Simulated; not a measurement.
# Collinear magnetic orders of Mn3Si

Does Mn3Si prefer parallel or opposed moments?

Method: PBE; plane-wave spin-polarised DFT, collinear, default PAW files, self-consistent single point.

## (1) The structure

Symmetry: P4/mmm, No. 123, tetragonal system. Conventional cell: a = 2.791 Å, b = 2.791 Å, c = 5.684 Å, α = 90.00°, β = 90.00°, γ = 90.00°. Nearest to Mn lie 4 Si at 2.42 Å and 4 Mn at 2.44 Å. Nearest to Mn lie 12 Mn at 2.44 to 2.79 Å and 2 Si at 2.84 Å. Nearest to Si lie 10 Mn at 2.42 to 2.84 Å and 4 Si at 2.79 Å. Farther neighbours are not listed.

## (2) Order 1, typed as ferro +++

The first start has every moment pointing the same way.

Contents of input.yaml:

```yaml
crystal:
  lattice:
    - [2.791201, 0.0, 0.0]
    - [0.0, 2.791201, 0.0]
    - [0.0, 0.0, 5.684334]
  atoms:
    - { symbol: Mn, position: [0.0, 0.0, 0.746551], spin: 3.5 }
    - { symbol: Mn, position: [0.0, 0.0, 0.253449], spin: 3.5 }
    - { symbol: Mn, position: [0.5, 0.5, 0.0], spin: 3.5 }
    - { symbol: Si, position: [0.5, 0.5, 0.5] }
magnetization:
  spin_polarized: true
kpoints:
  mp_grid: { grid: [14, 14, 8] }
hamiltonian:
  xc: pbe
scf:
  occupations: { method: fermi_dirac, width: 0.15 }
  lower_state_search: "off"
checkpoint:
  write: ground.run
  compress: false
  write_wavefunctions: false
  write_every: 100000
```

Run with:

```
$ dft run input.yaml --threads 2 --pin off --max-ram 5120MiB --backend cpu --events-out ev --progress --plain --runs-dir out
```

Numbers of over 12 decimals in the logs are rounded to 6 here.

What it wrote:

```text
Engine: dft, aarch64-unknown-linux-gnu
Pseudopotentials: kind: paw
Pseudopotential: Mn, paw, valence charge 15, recommended cutoff 420 eV (normal), Mn.paw
Pseudopotential: Si, paw, valence charge 4, recommended cutoff 420 eV (normal), Si.paw
Functional definition: PBE
  parameter kappa = 0.804
  parameter beta = 0.066725
  exchange = pbe_x(kappa = kappa, mu = beta*pi^2/3)
  correlation = pbe_c(beta = beta)
Crystal: 4 atoms, lattice volume = 44.286 Å³
Basis set: ecut = 420 eV, 879 PW (Γ)
Bands: 36, of which v1, the nominal top of the filled ones, is band 25 counted from 1 (24 counted from 0)
Symmetry: 16 space group operations
Space group: P4/mmm (ITA 123), of the structure as read, at distance tolerance 3.5e-5 Å
Magnetic group: BNS 123.339 (UNI 999), of the structure as read, at distance tolerance 3.5e-5 Å
k-points: 180 of 1568
Non-local potential: Mn, projectors of the file, l = 0: 3, l = 1: 2, l = 2: 3, l = 3: 1
Non-local potential: Si, projectors of the file, l = 0: 2, l = 1: 2, l = 2: 2
PAW form: soft (Blöchl's): semilocal exchange-correlation on the pseudo side does not see the compensation charge
PAW one-centre angular grid: Mn, 590 points (default); XC on 64 Gauss nodes
PAW one-centre angular grid: Si, 110 points (default); XC on 64 Gauss nodes
Initial density: superposition of atomic densities (chi_scale 0.1, normalization cell)
Starting moments: Σ|m| = 10.5 μB on 3 of 4 sites
Initial wavefunctions: pseudopotential atomic-orbital guess
Functional: x = pbe(κ = 0.804, μ = 0.219515), c = pbe(β = 0.066725)
SCF iter   1: F=—  HF=-12331.731297 eV  |F-HF|=—  |Δ(HF+E_count)|=         —  Δρ=9.20e-2 (↑9.20e-2 ↓7.54e-2)  dr2=3.36e0  dr2_m=2.56e0  M=7.141 μB ∫|m|=7.391 μB  β_m=0.30  ethr=3.10e-3  ⟨swp⟩=5.3  Hψ=45376  notcnv=0  defer=1
preconditioner: auto → Kerker (q_TF=auto, 2.775 Å⁻¹)  [metal: Δε(μ)=0.001 eV  Ē_g=7.921 eV  σ=0.150 eV  W_gap=0.00  n_scr=16 (ndim 8)  ℏωp=27.9 eV  f_vac=0.000  D(μ)=4.48/eV (n_scr^D=54)]
spin=Collinear: Kerker preconditioning applied to the charge; magnetization (m = ρ↑ − ρ↓) channel mixes plain (no charge-response kernel on spin).
SCF iter   2: F=—  HF=-12331.630417 eV  |F-HF|=—  |Δ(HF+E_count)|=   1.01e-1  Δρ=9.67e-2 (↑9.67e-2 ↓8.55e-2)  dr2=1.84e0  dr2_m=2.98e0  M=6.878 μB ∫|m|=7.201 μB  β_m=0.30  ethr=3.10e-3  ⟨swp⟩=2.0  Hψ=18704  notcnv=0  defer=408
Mixer restart at iter 2: flushing history
spin-set hold released at iteration 2 (the charge has settled, or the pull on large starting moments outlasts its swing): the magnetisation degrees of freedom join the quasi-Newton model from the next iteration; the mixer history was flushed
SCF iter   3: F=—  HF=-12331.943961 eV  |F-HF|=—  |Δ(HF+E_count)|=   3.14e-1  Δρ=7.69e-2 (↑7.69e-2 ↓7.04e-2)  dr2=3.89e0  dr2_m=1.71e0  M=6.753 μB ∫|m|=7.051 μB  β_m=0.43  ethr=3.10e-3  ⟨swp⟩=2.5  Hψ=18274  notcnv=0  defer=408
SCF iter   4: F=—  HF=-12332.813075 eV  |F-HF|=—  |Δ(HF+E_count)|=   8.69e-1  Δρ=1.46e-1 (↑1.46e-1 ↓1.15e-1)  dr2=1.78e1  dr2_m=3.42e0  M=4.985 μB ∫|m|=5.430 μB  β_m=0.04  ethr=3.10e-3  ⟨swp⟩=3.4  Hψ=24024  notcnv=0  defer=403  recentre
SCF iter   5: F=—  HF=-12332.050416 eV  |F-HF|=—  |Δ(HF+E_count)|=   7.63e-1  Δρ=6.60e-2 (↑6.60e-2 ↓5.98e-2)  dr2=4.29e-1  dr2_m=1.57e0  M=6.028 μB ∫|m|=6.362 μB  β_m=0.18  ethr=3.10e-3  ⟨swp⟩=2.4  Hψ=18744  notcnv=0  defer=389
SCF iter   6: F=—  HF=-12332.707724 eV  |F-HF|=—  |Δ(HF+E_count)|=   6.57e-1  Δρ=5.63e-2 (↑5.55e-2 ↓5.63e-2)  dr2=9.95e-1  dr2_m=1.06e0  M=3.787 μB ∫|m|=4.161 μB  β_m=0.08  ethr=8.76e-4  ⟨swp⟩=2.4  Hψ=21468  notcnv=0  defer=377
SCF iter   7: F=—  HF=-12333.041810 eV  |F-HF|=—  |Δ(HF+E_count)|=   3.34e-1  Δρ=4.24e-2 (↑3.61e-2 ↓4.24e-2)  dr2=5.38e-1  dr2_m=5.17e-1  M=2.530 μB ∫|m|=2.833 μB  β_m=0.26  ethr=8.76e-4  ⟨swp⟩=2.1  Hψ=18006  notcnv=0  defer=368
SCF iter   8: F=—  HF=-12333.220459 eV  |F-HF|=—  |Δ(HF+E_count)|=   1.79e-1  Δρ=2.08e-2 (↑2.08e-2 ↓7.34e-3)  dr2=1.44e-1  dr2_m=5.97e-2  M=1.535 μB ∫|m|=1.682 μB  β_m=0.63  ethr=8.76e-4  ⟨swp⟩=2.1  Hψ=19010  notcnv=0  defer=333
SCF iter   9: F=—  HF=-12333.253128 eV  |F-HF|=—  |Δ(HF+E_count)|=   3.27e-2  Δρ=1.03e-2 (↑1.03e-2 ↓7.72e-3)  dr2=1.68e-2  dr2_m=2.60e-2  M=1.090 μB ∫|m|=1.162 μB  β_m=0.80  ethr=2.93e-4  ⟨swp⟩=1.8  Hψ=18217  notcnv=0  defer=316
[...]
SCF iter  16: F=—  HF=-12333.324129 eV  |F-HF|=—  |Δ(HF+E_count)|=   1.48e-2  Δρ=3.10e-3 (↑3.10e-3 ↓2.86e-3)  dr2=1.66e-3  dr2_m=2.55e-3  M=1.124 μB ∫|m|=2.755 μB  β_m=0.73  ethr=6.58e-6  ⟨swp⟩=2.9  Hψ=27031  notcnv=0  defer=325
SCF iter  17: F=—  HF=-12333.325933 eV  |F-HF|=—  |Δ(HF+E_count)|=   1.80e-3  Δρ=1.33e-3 (↑1.33e-3 ↓1.21e-3)  dr2=1.72e-3  dr2_m=1.77e-4  M=1.108 μB ∫|m|=2.522 μB  β_m=0.76  ethr=3.39e-6  ⟨swp⟩=2.1  Hψ=23157  notcnv=0  defer=331
SCF iter  18: F=—  HF=-12333.325683 eV  |F-HF|=—  |Δ(HF+E_count)|=   2.50e-4  Δρ=1.28e-3 (↑1.28e-3 ↓4.94e-4)  dr2=4.53e-4  dr2_m=2.93e-4  M=1.105 μB ∫|m|=2.439 μB  β_m=0.83  ethr=3.39e-6  ⟨swp⟩=2.3  Hψ=17592  notcnv=0  defer=331
SCF iter  19: F=—  HF=-12333.325910 eV  |F-HF|=—  |Δ(HF+E_count)|=   2.27e-4  Δρ=9.98e-4 (↑9.98e-4 ↓4.07e-4)  dr2=3.12e-4  dr2_m=1.73e-4  M=1.129 μB ∫|m|=2.627 μB  β_m=0.68  ethr=9.24e-7  ⟨swp⟩=2.5  Hψ=23881  notcnv=0  defer=331
SCF iter  20: F=—  HF=-12333.325994 eV  |F-HF|=—  |Δ(HF+E_count)|=   8.37e-5  Δρ=5.19e-4 (↑5.19e-4 ↓2.21e-4)  dr2=9.87e-5  dr2_m=4.61e-5  M=1.125 μB ∫|m|=2.595 μB  β_m=0.84  ethr=6.37e-7  ⟨swp⟩=1.4  Hψ=13605  notcnv=0  defer=330
SCF iter  21: F=—  HF=-12333.326024 eV  |F-HF|=—  |Δ(HF+E_count)|=   3.05e-5  Δρ=1.12e-4 (↑1.12e-4 ↓5.91e-5)  dr2=2.41e-6  dr2_m=2.68e-6  M=1.122 μB ∫|m|=2.568 μB  β_m=0.91  ethr=2.01e-7  ⟨swp⟩=2.0  Hψ=15161  notcnv=0  defer=330
SCF iter  22: F=—  HF=-12333.326026 eV  |F-HF|=—  |Δ(HF+E_count)|=   2.28e-6  Δρ=1.63e-5 (↑1.63e-5 ↓6.12e-6)  dr2=1.31e-7  dr2_m=3.74e-8  M=1.121 μB ∫|m|=2.560 μB  β_m=0.77  ethr=4.91e-9  ⟨swp⟩=2.1  Hψ=18414  notcnv=0  defer=330
iter 23 met the thresholds in force, and the SCF goes on: an eigenvalue changes by 0.86 meV, over its tolerance of 0.50 meV (output.eigenvalues, Limitations)
SCF iter  23: F=-12333.326026 eV  HF=-12333.326027 eV  |F-HF|=2.40e-8  |Δ(HF+E_count)|=   2.22e-8  Δρ=3.70e-6 (↑3.70e-6 ↓3.69e-6)  dr2=2.58e-8  dr2_m=1.07e-10  M=1.121 μB ∫|m|=2.559 μB  β_m=0.78  ethr=2.04e-10  ⟨swp⟩=2.6  Hψ=24738  notcnv=0
SCF iter  24: F=-12333.326027 eV  HF=-12333.326027 eV  |F-HF|=7.82e-11  |Δ(HF+E_count)|=  6.77e-10  Δρ=5.88e-7 (↑5.88e-7 ↓4.76e-7)  dr2=2.19e-10  dr2_m=6.87e-11  M=1.121 μB ∫|m|=2.559 μB  ethr=5.27e-11  ⟨swp⟩=1.0  Hψ=27982  notcnv=0
SCF 1 converged in 24 iterations: F = -12333.326027 eV  dr2 = 2.19e-10
  greatest PAW one-centre occupation: 1.000 electrons in one spin orbital (limit 2), on the Mn atom at site 2 (counted from 0), in its partial waves of l = 0
SCF converged after 24 iterations
an eigenvalue changed by more than its tolerance at an iteration that met the thresholds in force, so the SCF went on 1 time: the last check found none over its tolerance
Magnetization: 1.1208 μB (25.0604 up, 23.9396 down)
Absolute magnetization: 2.5671 μB (∫|ρ↑−ρ↓|, with the PAW one-centre terms)
Spin contamination: 0.4821 ħ² per cell (⟨S²⟩ above its minimum at these occupations)
Per-site moments (μB) at R_I (Å): [(-0.321328, 0.998518), (-0.321328, 0.998518), (1.725409, 1.007969), (0.026146, 0.998518)]
Free energy (F): -12333.326027 eV
Harris-Foulkes:  -12333.326027 eV  (|F-HF|=7.82e-11)
Internal energy: -12333.050915 eV  (E = F + TS)
E sigma→0 (E₀):  -12333.188471 eV
Entropy (-TS):   -0.275111 eV (-68.778 meV/atom)
Fermi energy:    18.424670 eV
--- Per-component energies (eV) ---
  E_band       = -511.089840
  E_kinetic    = 972.471772
  E_local      = -5831.809807  (includes V_loc(G=0)·N_el)
  E_nonlocal   = 738.508758
  E_hartree    = 2496.315523
  E_xc         = -404.278594
  E_vxc        = -494.282843  (∫ρ·V_xc dr)
  E_paw        = -4406.291217  (= ΣΔE_a)
  E_vpaw       = -888.609155  (= ΣTr[D̂ρ^β])
  E_aug_tail   = -0.000020  (compensation charges beyond the density's cutoff)
  E_ewald      = -5897.967329
  E_smearing   = -0.275111  (= −TS)
  E_closure    = 0.000000  (closes the sum)
  Σ components = -12333.326027   (vs F -12333.326027, Δ=0.00e0)
```

It took 29 s on 2 threads of Arm Neoverse V2, shared host; peak memory 0.69 GiB; 55 s of CPU time.

Site moment by atom:

```
atom  site moment (μB)
 Mn1             -0.32
 Mn2             -0.32
 Mn3              1.73
 Si4              0.03
```

The run ends ferrimagnetic, with moments up to 1.73 μB; some typed moments turned over.

## (3) Start 2: antiferro q=(0,0,1/2) +−−+−+

Wavevectors q are in fractions of the reciprocal vectors of the first cell as typed.

Now an order with opposed moments, at the same cutoff and smearing.

The cell is doubled to 8 atoms to hold this order.

input.yaml, the sections that differ from step 2:

```yaml
crystal:
  lattice:
    - [2.791201, 0.0, 0.0]
    - [0.0, 2.791201, 0.0]
    - [0.0, 0.0, 11.368668]
  atoms:
    - { symbol: Mn, position: [0.0, 0.0, 0.3732755], spin: 3.5 }
    - { symbol: Mn, position: [0.0, 0.0, 0.8732755], spin: -3.5 }
    - { symbol: Mn, position: [0.0, 0.0, 0.1267245], spin: -3.5 }
    - { symbol: Mn, position: [0.0, 0.0, 0.6267245], spin: 3.5 }
    - { symbol: Mn, position: [0.5, 0.5, 0.0], spin: -3.5 }
    - { symbol: Mn, position: [0.5, 0.5, 0.5], spin: 3.5 }
    - { symbol: Si, position: [0.5, 0.5, 0.25] }
    - { symbol: Si, position: [0.5, 0.5, 0.75] }
kpoints:
  mp_grid: { grid: [14, 14, 4] }
# magnetization, hamiltonian, scf, checkpoint: as in step 2
```

What it wrote:

```text
band count auto-derived: 73 (N_el = 98.0; filled up to band 49; 72 by the electrons, moments and atoms)
[...]
Crystal: 8 atoms, lattice volume = 88.571 Å³
Basis set: ecut = 420 eV, 1753 PW (Γ)
Bands: 73, of which v1, the nominal top of the filled ones, is band 49 counted from 1 (48 counted from 0)
Symmetry: 16 space group operations
[...]
k-points: 108 of 784
[...]
Starting moments: Σ|m| = 21 μB on 6 of 8 sites
Starting magnetic order: antiferromagnet; a translation exchanges its spin sublattices: spin-degenerate at every k-point
[...]
SCF iter   1: F=—  HF=-24663.340732 eV  |F-HF|=—  |Δ(HF+E_count)|=         —  Δρ=9.03e-2 (↑9.03e-2 ↓9.03e-2)  dr2=5.26e0  dr2_m=6.09e0  M=0.000 μB ∫|m|=14.246 μB  β_m=0.30  ethr=3.10e-3  ⟨swp⟩=5.0  Hψ=27323  notcnv=0  defer=207
[...]
SCF iter  19: F=-24666.655853 eV  HF=-24666.655853 eV  |F-HF|=1.25e-8  |Δ(HF+E_count)|=   2.98e-8  Δρ=3.11e-6 (↑3.11e-6 ↓3.11e-6)  dr2=1.50e-8  dr2_m=4.14e-9  M=0.000 μB ∫|m|=4.937 μB  ethr=1.02e-10  ⟨swp⟩=2.0  Hψ=20205  notcnv=0
SCF 1 converged in 19 iterations: F = -24666.655853 eV  dr2 = 1.50e-8
[...]
SCF converged after 19 iterations
Magnetization: 0.0000 μB (49.0000 up, 49.0000 down)
Absolute magnetization: 4.9486 μB (∫|ρ↑−ρ↓|, with the PAW one-centre terms)
[...]
Per-site moments (μB) at R_I (Å): [(-0.296062, 0.998518), (0.296062, 0.998518), (0.296062, 0.998518), (-0.296062, 0.998518), (-1.706378, 1.007969), (1.706378, 1.007969), (-4.471808397064552e-17, 0.998518), (-6.327469652939007e-17, 0.998518)]
Free energy (F): -24666.655853 eV
[...]
Internal energy: -24666.104801 eV  (E = F + TS)
E sigma→0 (E₀):  -24666.380327 eV
Entropy (-TS):   -0.551052 eV (-68.881 meV/atom)
Fermi energy:    18.422183 eV
[...]
```

Wall time 29 s (2 threads); peak memory 1.1 GiB; 57 s of CPU time.

Site moment by atom:

```
atom  site moment (μB)
 Mn1             -0.30
 Mn2              0.30
 Mn3              0.30
 Mn4             -0.30
 Mn5             -1.71
 Mn6              1.71
 Si7              0.00
 Si8              0.00
```

The run ends antiferromagnetic, with moments up to 1.71 μB; some typed moments turned over, 0.475 meV an atom below the first run in free energy.

## (4) Run 3 (antiferro q=(1/2,1/2,1/2) +−+−+−)

The density is converged from the given moments; the state reached depends on that start.

This order needs a doubled cell of 8 atoms.

This run holds the same structure in another cell (a 2.791 → 5.582 Å, b 2.791 → 3.947 Å, c 11.369 → 6.333 Å, α 90.0 → 71.8°, β 90.0 → 63.8°, γ 90.0 → 45.0°).

input.yaml, the sections that differ from step 3:

```yaml
crystal:
  lattice:
    - [5.582402, 0.0, 0.0]
    - [2.791201, 2.791201, 0.0]
    - [2.791201, 0.0, 5.684334]
  atoms:
    - { symbol: Mn, position: [0.6267245, 0.0, 0.746551], spin: 3.5 }
    - { symbol: Mn, position: [0.1267245, 0.0, 0.746551], spin: -3.5 }
    - { symbol: Mn, position: [0.8732755, 0.0, 0.253449], spin: 3.5 }
    - { symbol: Mn, position: [0.3732755, 0.0, 0.253449], spin: -3.5 }
    - { symbol: Mn, position: [0.0, 0.5, 0.0], spin: 3.5 }
    - { symbol: Mn, position: [0.5, 0.5, 0.0], spin: -3.5 }
    - { symbol: Si, position: [0.75, 0.5, 0.5] }
    - { symbol: Si, position: [0.25, 0.5, 0.5] }
kpoints:
  mp_grid: { grid: [13, 13, 13] }
# magnetization, hamiltonian, scf, checkpoint: as in step 3
```

What it wrote:

```text
[...]
Crystal: 8 atoms, lattice volume = 88.571 Å³
Basis set: ecut = 420 eV, 1719 PW (Γ)
Bands: 73, of which v1, the nominal top of the filled ones, is band 49 counted from 1 (48 counted from 0)
Symmetry: 8 space group operations
[...]
k-points: 196 of 2197 (time reversal used)
[...]
Starting moments: Σ|m| = 21 μB on 6 of 8 sites
[...]
Free energy (F): -24666.650918 eV
[...]
Internal energy: -24666.004968 eV  (E = F + TS)
E sigma→0 (E₀):  -24666.327943 eV
Entropy (-TS):   -0.645950 eV (-80.744 meV/atom)
Fermi energy:    18.340119 eV
[...]
[key lines of the parts left out:]
SCF converged after 19 iterations
Magnetization: 0.0000 μB (49.0000 up, 49.0000 down)
```

Wall time 97 s (2 threads); peak memory 1.5 GiB; 3.2 min of CPU time.

Site moment by atom:

```
atom  site moment (μB)
 Mn1              0.00
 Mn2              0.00
 Mn3              0.00
 Mn4              0.00
 Mn5              1.45
 Mn6             -1.45
 Si7              0.00
 Si8              0.00
```

The run ends antiferromagnetic, with moments up to 1.45 μB; some typed moments fell under 0.15 μB, 0.142 meV an atom above the first run in free energy.

## (5) Run 4 (antiferro q=(1/2,1/2,0) +−+−+−)

The density is converged from the given moments; the state reached depends on that start.

This order needs a doubled cell of 8 atoms.

This run holds the same structure in another cell (c 6.333 → 5.684 Å, α 71.8 → 90.0°, β 63.8 → 90.0°).

input.yaml, the sections that differ from step 4:

```yaml
crystal:
  lattice:
    - [5.582402, 0.0, 0.0]
    - [2.791201, 2.791201, 0.0]
    - [0.0, 0.0, 5.684334]
  atoms:
    - { symbol: Mn, position: [0.0, 0.0, 0.746551], spin: 3.5 }
    - { symbol: Mn, position: [0.5, 0.0, 0.746551], spin: -3.5 }
    - { symbol: Mn, position: [0.0, 0.0, 0.253449], spin: 3.5 }
    - { symbol: Mn, position: [0.5, 0.0, 0.253449], spin: -3.5 }
    - { symbol: Mn, position: [0.0, 0.5, 0.0], spin: 3.5 }
    - { symbol: Mn, position: [0.5, 0.5, 0.0], spin: -3.5 }
    - { symbol: Si, position: [0.0, 0.5, 0.5] }
    - { symbol: Si, position: [0.5, 0.5, 0.5] }
kpoints:
  mp_grid: { grid: [7, 14, 8] }
# magnetization, hamiltonian, scf, checkpoint: as in step 4
```

What it wrote:

```text
[...]
Crystal: 8 atoms, lattice volume = 88.571 Å³
Basis set: ecut = 420 eV, 1739 PW (Γ)
Bands: 73, of which v1, the nominal top of the filled ones, is band 49 counted from 1 (48 counted from 0)
Symmetry: 8 space group operations
[...]
k-points: 160 of 784
[...]
Starting moments: Σ|m| = 21 μB on 6 of 8 sites
[...]
Free energy (F): -24666.643348 eV
[...]
Internal energy: -24665.993580 eV  (E = F + TS)
E sigma→0 (E₀):  -24666.318464 eV
Entropy (-TS):   -0.649768 eV (-81.221 meV/atom)
Fermi energy:    18.346776 eV
[...]
[key lines of the parts left out:]
SCF converged after 19 iterations
Magnetization: 0.0000 μB (49.0000 up, 49.0000 down)
```

Wall time 52 s (2 threads); peak memory 1.4 GiB; 1.7 min of CPU time.

The run ends antiferromagnetic, with moments up to 1.44 μB; some typed moments fell under 0.15 μB, 1.09 meV an atom above the first run in free energy.

[end of part 1 of 2]

[Logs and program files are shortened in this print: banners, set-up blocks, solver, clock and traceback lines can be left out without a mark of their own.]

[Logs are printed without paths, hosts, clocks, repeated set-up lines and the standing remarks that a program may print on its own settings, such as how far it seeks lower states.]

[Hosts, paths, dates, database ids (printed as entryN), source tags and the programs' standing remarks are cut or masked in the printed files.]

[Where a cell is said to come from a database of computed structures, the database is the Materials Project.]
